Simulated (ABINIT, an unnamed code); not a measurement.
# Tb (P6_3/mmc): phonons and their coupling to the electrons, part 2 of 6

How strong is the electron-phonon coupling in Tb (P6_3/mmc)?

ABINIT 10.8.3; DFT PBE, scalar-relativistic, plane waves, PseudoDojo norm-conserving, 4f in core pseudopotentials.

So far. Step 3 (Relaxing the cell and atoms): The volume changes by +0.8 % in this run and stands +0.8 % from the first cell. Step 4 (Ground state): The cell stands at -0.62 GPa: the relaxation ran with a smoothed and higher cutoff, and the difference is a stress of the finite basis. The relaxed cell has a = 3.619, c = 5.682 Å (conventional setting).

## 5. Zone-centre response

At q = 0 one unit cell holds all displacements. The response is solved for single atoms along the cell's directions, and symmetry skips those that follow from others. The crystal is treated as a metal, which screens a static field, so no field response is asked.

Contents of dfpt_gamma.abi:

```

# common to the responses
getwfk_filepath "gso_WFK"
kptopt 2
nqpt 1
qpt 0.0 0.0 0.0
asr 0
chneut 0

# displacements
rfphon 1
rfatpol 1 2
rfdir 1 1 1
tolvrs 1.0d-10
prtwf 0
prtpot 1

# basis, mesh and filling
ecut 21.0
ngkpt 9 9 6
nshiftk 1
shiftk 0.0 0.0 0.0
istwfk *1
occopt 7
tsmear 0.01
nband 18
nstep 100
diemac 1000000.0
prtebands 0
prtgsr 0

# cell and atoms
acell 3*1.0 Angstrom
rprim 
    3.61949028 0.0 0.0
    -1.80974514 3.134570531 0.0
    0.0 0.0 5.682184591
ntypat 1
znucl 65
natom 2
typat 1 1
xred 
    1/3 2/3 0.25
    2/3 1/3 0.75
pp_dirpath "./pseudo"
pseudos "Tb.upf"
```

Run with:

```bash
$ OMP_NUM_THREADS=1 mpirun -n 4 abinit dfpt_gamma.abi > dfpt_gamma.log
```

Numbers of over 12 decimals in the logs are rounded to 6 here.

dfpt_gamma.abo, the main output file:

```text
[banners, grids, parts of the stress and lines that vanish by symmetry left out]
- input  file    -> dfpt_gamma.abi
- output file    -> dfpt_gamma.abo
- root for input  files -> dfpt_gammai
- root for output files -> dfpt_gammao

 Symmetries : space group P6_3/m m c (#194); Bravais hP (primitive hexag.)
================================================================================
 Values of the parameters that define the memory need of the present run (RF).
     intxc =       0      iscf =       7    lmnmax =       7     lnmax =       7
     mgfft =      48  mpssoang =       4    mqgrid =    3001     natom =       2
  nloc_mem =       1    nspden =       1   nspinor =       1    nsppol =       1
      nsym =      24    n1xccc =    2501    ntypat =       1    occopt =       7
   xclevel =       2
-    mband =          18        mffmem =           1         mkmem =          61
-   mkqmem =          61        mk1mem =          61           mpw =        2031
      nfft =       43200          nkpt =         244
- my_mband =          18
================================================================================
================================================================================

--------------------------------------------------------------------------------
------------- Echo of variables that govern the present computation ------------
--------------------------------------------------------------------------------
-
- outvars: echo of selected default values
-   iomode0 =  0 , fftalg0 =312 , wfoptalg0 =  0
-
- outvars: echo of global parameters not present in the input file
-  max_nthreads =    1
-
 -outvars: echo values of preprocessed input variables
 [... echo left out ...]
================================================================================

 chkinp: Checking input parameters for consistency.

[...]
== DATASET  1 ==================================================================
-   mpi_nproc: 4, omp_nthreads: 1 (-1 if OMP is not activated)

--- !DatasetInfo
iteration_state: {dtset: 1, }
dimensions: {natom: 2, nkpt: 244, mband: 18, nsppol: 1, nspinor: 1, nspden: 1, mpw: 2031, }
cutoff_energies: {ecut:  21.0, pawecutdg:  -1.0, }
electrons: {nelect:   2.20000000E+01, charge:   0.00000000E+00, occopt:   7.00000000E+00, tsmear:   1.00000000E-02, }
meta: {optdriver: 1, rfphon: 1, }
...

 mkfilename: getwfk from: gso_WFK

 Real(R)+Recip(G) space primitive vectors, cartesian coordinates (Bohr,Bohr^-1):
 R(1)=  6.8398453  0.0000000  0.0000000  G(1)=  0.1462021  0.0844098  0.0000000
 R(2)= -3.4199227  5.9234798  0.0000000  G(2)=  0.0000000  0.1688197  0.0000000
 R(3)=  0.0000000  0.0000000 10.7377727  G(3)=  0.0000000  0.0000000  0.0931292
 Unit cell volume ucvol=  4.3504823E+02 bohr^3
 Angles (23,13,12)=  9.00000000E+01  9.00000000E+01  1.20000000E+02 degrees
 setup1 : take into account q-point for computing boxcut.

 getcut: wavevector=  0.0000  0.0000  0.0000  ngfft=  30  30  48
         ecut(hartree)=     21.000   => boxcut(ratio)=   2.12776

--- Pseudopotential description ------------------------------------------------
- pspini: atom type   1  psp file is ./pseudo/Tb.upf

   1.26817954E+03                                ecore*ucvol(ha*bohr**3)
--------------------------------------------------------------------------------

 ==>  initialize data related to q vector <==

 The list of irreducible perturbations for this q vector is:
    1)    idir= 1    ipert=   1
    2)    idir= 3    ipert=   1

[...]
The perturbation idir=   2  ipert=   1 is
 symmetric of a previously calculated perturbation.
 So, its SCF calculation is not needed.

 The perturbation idir=   1  ipert=   2 is
 symmetric of a previously calculated perturbation.
 So, its SCF calculation is not needed.

 The perturbation idir=   2  ipert=   2 is
 symmetric of a previously calculated perturbation.
 So, its SCF calculation is not needed.

 The perturbation idir=   3  ipert=   2 is
 symmetric of a previously calculated perturbation.
 So, its SCF calculation is not needed.

--------------------------------------------------------------------------------
 Perturbation wavevector (in red.coord.)   0.000000  0.000000  0.000000
 Perturbation : displacement of atom   1   along direction   1
 Found     2 symmetries that leave the perturbation invariant.

[...]
dfpt_looppert : total number of electrons, from k and k+q
  fully or partially occupied states are    2.200000E+01 and    2.200000E+01.
 Initialisation of the first-order wave-functions :
  ireadwf=   0

--- !BeginCycle
iteration_state: {dtset: 1, }
solver: {iscf: 7, nstep: 100, nline: 4, wfoptalg: 0, }
tolerances: {tolvrs: 1.00E-10, }
...

     iter   2DEtotal(Ha)        deltaE(Ha) residm    vres2
-ETOT  1  0.850246     -9.841E+02 1.292E+00 5.933E+01
 ETOT  2  0.533216     -3.170E-01 5.429E-02 5.444E+00
 ETOT  3  0.529245     -3.971E-03 1.269E-02 1.887E-01
 ETOT  4  0.529111     -1.340E-04 4.830E-03 1.895E-03
 ETOT  5  0.529110     -5.528E-07 2.240E-03 3.589E-04
[...]
At SCF step    9       vres2   =  8.43E-11 < tolvrs=  1.00E-10 =>converged.
[...]
Mean square residual over all n,k,spin=   51.566E-09; max=  13.473E-05

 Thirteen components of 2nd-order total energy (hartree) are
 1,2,3: 0th-order hamiltonian combined with 1st-order wavefunctions
     kin0=   6.84080731E+02 eigvalue=   1.29533673E+02  local=  -4.06010584E+02
 4,5,6: 1st-order hamiltonian combined with 1st and 0th-order wfs
 loc psp =  -1.33444518E+03  Hartree=   3.19306698E+02     xc=  -8.70734252E+01
 note that "loc psp" includes a xc core correction that could be resolved
 7,8,9: eventually, occupation + non-local contributions
    edocc=   1.35894774E+02     enl0=   2.08700441E+02   enl1=  -6.34419444E+02
 1-9 gives the relaxation energy (to be shifted if some occ is /=2.0)
   erelax=  -9.84432312E+02
 10,11,12 Non-relaxation  contributions : frozen-wavefunctions and Ewald
 fr.local=   6.44991928E+02 fr.nonlo=   3.17117881E+02  Ewald=   8.95828557E+00
 13,14 Frozen wf xc core corrections (1) and (2)
 frxc 1  =  -1.42739836E+02  frxc 2 =   1.56633164E+02
 Resulting in :
 2DEtotal=    0.5291101154E+00 Ha. Also 2DEtotal=    0.143978197179E+02 eV
    (2DErelax=   -9.8443231161E+02 Ha. 2DEnonrelax=    9.8496142172E+02 Ha)
    (  non-var. 2DEtotal :    5.2911187079E-01 Ha)

[...]
Perturbation wavevector (in red.coord.)   0.000000  0.000000  0.000000
 Perturbation : displacement of atom   1   along direction   3
 Found     6 symmetries that leave the perturbation invariant.

--------------------------------------------------------------------------------

--------------------------------------------------------------------------------

 dfpt_looppert : total number of electrons, from k and k+q
  fully or partially occupied states are    2.200000E+01 and    2.200000E+01.
 Initialisation of the first-order wave-functions :
  ireadwf=   0

--- !BeginCycle
iteration_state: {dtset: 1, }
solver: {iscf: 7, nstep: 100, nline: 4, wfoptalg: 0, }
tolerances: {tolvrs: 1.00E-10, }
...

     iter   2DEtotal(Ha)        deltaE(Ha) residm    vres2
-ETOT  1   22.394682005205     -2.716E+03 3.074E+00 7.027E+04
[...]
ETOT 10   3.744719      4.593E-11 3.651E-08 1.268E-10
 ETOT 11   3.744719     -1.050E-10 1.534E-08 1.543E-11

 At SCF step   11       vres2   =  1.54E-11 < tolvrs=  1.00E-10 =>converged.
[...]
Mean square residual over all n,k,spin=   29.890E-12; max=  15.337E-09

 Thirteen components of 2nd-order total energy (hartree) are
 1,2,3: 0th-order hamiltonian combined with 1st-order wavefunctions
     kin0=   1.70275860E+03 eigvalue=   3.16057571E+02  local=  -1.00737080E+03
 4,5,6: 1st-order hamiltonian combined with 1st and 0th-order wfs
 loc psp =  -3.92061606E+03  Hartree=   1.10639544E+03     xc=  -2.17601706E+02
 note that "loc psp" includes a xc core correction that could be resolved
 7,8,9: eventually, occupation + non-local contributions
    edocc=   3.25494103E+02     enl0=   5.08605326E+02   enl1=  -1.54806101E+03
 1-9 gives the relaxation energy (to be shifted if some occ is /=2.0)
   erelax=  -2.73433854E+03
 10,11,12 Non-relaxation  contributions : frozen-wavefunctions and Ewald
 fr.local=   1.56952529E+03 fr.nonlo=   7.75367711E+02  Ewald=   3.58826449E+02
 13,14 Frozen wf xc core corrections (1) and (2)
 frxc 1  =  -3.51964169E+02  frxc 2 =   3.86327977E+02
 Resulting in :
 2DEtotal=    0.3744718982E+01 Ha. Also 2DEtotal=    0.101898994607E+03 eV
    (2DErelax=   -2.7343385371E+03 Ha. 2DEnonrelax=    2.7380832560E+03 Ha)
    (  non-var. 2DEtotal :    3.7447207369E+00 Ha)

[...]
---- first-order wavefunction calculations are completed ----

 ==> Compute Derivative Database <==

 [... matrices left out ...]
  Phonon wavevector (reduced coordinates) :  0.00000  0.00000  0.00000
 Phonon energies in Hartree :
  -7.166341E-06  1.542739E-06  1.542741E-06  2.794207E-04  2.794207E-04
   4.735694E-04
 Phonon frequencies in cm-1    :
- -1.572830E+00  3.385922E-01  3.385926E-01  6.132576E+01  6.132576E+01
-  1.039365E+02

== END DATASET(S) ==============================================================
================================================================================

 -outvars: echo values of variables after computation
            acell      1.8897261259E+00  1.8897261259E+00  1.8897261259E+00 Bohr
           etotal      3.7447189822E+00
            fcart      0.0000000000E+00  0.0000000000E+00  0.0000000000E+00
           strten      0.0000000000E+00  0.0000000000E+00  0.0000000000E+00
================================================================================
```

Hardware: 4 MPI ranks of Arm Neoverse V1, shared host.

This step gave:

* largest acoustic frequency at the zone centre before the sum rule: -1.57 cm⁻¹
* highest optical zone-centre mode (no LO-TO term): 103.9 cm⁻¹
* lowest optical zone-centre mode: 61.33 cm⁻¹

The acoustic modes at Γ come out as far as 1.6 cm⁻¹ from zero, where they should vanish, a small numerical error.

## 6. Linear response on the mesh

Linear response treats each wavevector of the 3×3×2 mesh in the unit cell; the first-order potentials are kept for the electron-phonon matrix elements.

Contents of dfpt_q.abi:

```
ndtset 5

# wavevectors
qpt1 0.3333333333 0.0 0.0
qpt2 0.3333333333 0.3333333333 0.0
qpt3 0.0 0.0 0.5
qpt4 0.3333333333 0.0 0.5
qpt5 0.3333333333 0.3333333333 0.5

# displacements
getwfk_filepath "gso_WFK"
getwfq_filepath "gso_WFK"
kptopt 3
nqpt 1
rfphon 1
rfatpol 1 2
rfdir 1 1 1
tolvrs 1.0d-10
prtwf 0
prtpot 1

# basis, mesh and filling
ecut 21.0
ngkpt 9 9 6
nshiftk 1
shiftk 0.0 0.0 0.0
istwfk *1
occopt 7
tsmear 0.01
nband 18
nstep 100
diemac 1000000.0
prtebands 0
prtgsr 0

# cell and atoms
acell 3*1.0 Angstrom
rprim 
    3.61949028 0.0 0.0
    -1.80974514 3.134570531 0.0
    0.0 0.0 5.682184591
ntypat 1
znucl 65
natom 2
typat 1 1
xred 
    1/3 2/3 0.25
    2/3 1/3 0.75
pp_dirpath "./pseudo"
pseudos "Tb.upf"
```

Run with:

```bash
$ OMP_NUM_THREADS=1 mpirun -n 4 abinit dfpt_q.abi > dfpt_q.log
```

dfpt_q.abo, the main output file:

```text
[banners, grids, parts of the stress and lines that vanish by symmetry left out]
- input  file    -> dfpt_q.abi
- output file    -> dfpt_q.abo
- root for input  files -> dfpt_qi
[...]
DATASET    1 : space group P6_3/m m c (#194); Bravais hP (primitive hexag.)
[...]
nfft =       43200          nkpt =         486
[...]
DATASET    2 : space group P6_3/m m c (#194); Bravais hP (primitive hexag.)
[...]
nfft =       43200          nkpt =         486
[...]
DATASET    3 : space group P6_3/m m c (#194); Bravais hP (primitive hexag.)
[...]
nfft =       43200          nkpt =         486
[...]
DATASET    4 : space group P6_3/m m c (#194); Bravais hP (primitive hexag.)
[...]
nfft =       43200          nkpt =         486
[...]
DATASET    5 : space group P6_3/m m c (#194); Bravais hP (primitive hexag.)
[...]
nfft =       43200          nkpt =         486
[...]
== DATASET  1 ==================================================================
[...]
cutoff_energies: {ecut:  21.0, pawecutdg:  -1.0, }
[...]
Perturbation : displacement of atom   1   along direction   1
[...]
-ETOT  1   27.025631356397     -1.112E+03 1.507E+00 2.403E+05
 ETOT  2   42.655013886045      1.563E+01 1.951E+00 3.971E+05
 ETOT  3   2.068415     -4.059E+01 3.300E-01 8.788E+02
 ETOT  4   1.964326     -1.041E-01 3.534E-02 9.700E+00
 ETOT  5   1.961206     -3.121E-03 3.516E-02 5.751E-01
[...]
At SCF step   13       vres2   =  3.24E-12 < tolvrs=  1.00E-10 =>converged.
[...]
Perturbation : displacement of atom   1   along direction   2
[...]
-ETOT  1   1.698764     -1.002E+03 1.623E+00 5.170E+01
[...]
At SCF step   10       vres2   =  3.93E-11 < tolvrs=  1.00E-10 =>converged.
[...]
Perturbation : displacement of atom   1   along direction   3
[...]
-ETOT  1   8.866489     -2.595E+03 3.634E+00 1.047E+04
[...]
At SCF step   13       vres2   =  1.15E-11 < tolvrs=  1.00E-10 =>converged.
[...]
Phonon wavevector (reduced coordinates) :  0.33333  0.00000  0.00000
 Phonon energies in Hartree :
[...]
Phonon frequencies in cm-1    :
-  4.841487E+01  5.155978E+01  8.353909E+01  8.617320E+01  9.135596E+01
-  1.019425E+02
[...]
== DATASET  2 ==================================================================
[...]
cutoff_energies: {ecut:  21.0, pawecutdg:  -1.0, }
[...]
Perturbation : displacement of atom   1   along direction   1
[...]
-ETOT  1   6.859182     -1.099E+03 1.428E+00 1.559E+04
[...]
At SCF step   11       vres2   =  1.68E-11 < tolvrs=  1.00E-10 =>converged.
[...]
Perturbation : displacement of atom   1   along direction   3
[...]
-ETOT  1   5.690796     -2.542E+03 4.141E+00 1.561E+03
[...]
Phonon wavevector (reduced coordinates) :  0.33333  0.33333  0.00000
 Phonon energies in Hartree :
[...]
Phonon frequencies in cm-1    :
-  7.606806E+01  7.606806E+01  7.671859E+01  7.671859E+01  9.268945E+01
-  1.009774E+02
[...]
== DATASET  3 ==================================================================
[...]
cutoff_energies: {ecut:  21.0, pawecutdg:  -1.0, }
[...]
Perturbation : displacement of atom   1   along direction   1
[...]
-ETOT  1  0.909181     -9.839E+02 1.236E+00 6.977E+01
[...]
Perturbation : displacement of atom   1   along direction   3
[...]
-ETOT  1   286.25690034462     -2.855E+03 3.151E+00 4.090E+06
[...]
Phonon wavevector (reduced coordinates) :  0.00000  0.00000  0.50000
 Phonon energies in Hartree :
[...]
Phonon frequencies in cm-1    :
-  4.526319E+01  4.526319E+01  4.526319E+01  4.526319E+01  8.085743E+01
-  8.085743E+01
[...]
== DATASET  4 ==================================================================
[...]
cutoff_energies: {ecut:  21.0, pawecutdg:  -1.0, }
[...]
Perturbation : displacement of atom   1   along direction   1
[...]
-ETOT  1   17.782844397452     -1.099E+03 1.439E+00 9.194E+04
[...]
Perturbation : displacement of atom   1   along direction   2
[...]
-ETOT  1   1.613254     -1.002E+03 1.192E+00 4.800E+01
[...]
Perturbation : displacement of atom   1   along direction   3
[...]
-ETOT  1   50.030441951056     -2.626E+03 4.152E+00 2.636E+05
[...]
Phonon wavevector (reduced coordinates) :  0.33333  0.00000  0.50000
 Phonon energies in Hartree :
[...]
Phonon frequencies in cm-1    :
-  6.415222E+01  6.415354E+01  6.782907E+01  6.782907E+01  9.908396E+01
-  9.908481E+01
[...]
== DATASET  5 ==================================================================
[...]
cutoff_energies: {ecut:  21.0, pawecutdg:  -1.0, }
[...]
Perturbation : displacement of atom   1   along direction   1
[...]
-ETOT  1   4.888507     -1.096E+03 1.651E+00 7.310E+03
[...]
At SCF step   10       vres2   =  6.62E-11 < tolvrs=  1.00E-10 =>converged.
[...]
Perturbation : displacement of atom   1   along direction   3
[...]
-ETOT  1   10.414615912591     -2.559E+03 3.028E+00 1.457E+04
[...]
ETOT  9   4.393282     -1.542E-10 5.127E+00 3.929E-09
 ETOT 10   4.393282     -3.365E-11 1.797E+00 6.988E-11
 At SCF step   10       vres2   =  6.99E-11 < tolvrs=  1.00E-10 =>converged.
[...]
Phonon wavevector (reduced coordinates) :  0.33333  0.33333  0.50000
 Phonon energies in Hartree :
[...]
Phonon frequencies in cm-1    :
-  4.581115E+01  4.581115E+01  9.557203E+01  9.557203E+01  1.001404E+02
-  1.001404E+02
[...]
strten3     0.0000000000E+00  0.0000000000E+00  0.0000000000E+00
           
================================================================================
```

Hardware: 4 MPI ranks.

Read from the output:

- lowest mode on the q mesh (acoustic ones at the zone centre apart): 45.26 cm⁻¹

Frequencies (cm⁻¹) before the sum rule at the irreducible wavevectors but Γ, which is solved apart; negative means imaginary. Frequencies by wavevector:

```
    q (fractions)  star  mode 1  mode 2  mode 3  mode 4  mode 5  mode 6
       0.3333 0 0     6   48.41   51.56   83.54   86.17   91.36   101.9
  0.3333 0.3333 0     2   76.07   76.07   76.72   76.72   92.69     101
          0 0 0.5     1   45.26   45.26   45.26   45.26   80.86   80.86
     0.3333 0 0.5     6   64.15   64.15   67.83   67.83   99.08   99.08
0.3333 0.3333 0.5     2   45.81   45.81   95.57   95.57   100.1   100.1
```

(Continued in part 3 of 6.)

[Host names and launcher messages were left out of these logs when they were recorded.]

[Logs are printed without paths, hosts, clocks, repeated set-up lines and the standing remarks that a program may print on its own settings, such as how far it seeks lower states.]

[Hosts, paths, dates, database ids (printed as entryN), source tags and the programs' standing remarks are cut or masked in the printed files.]
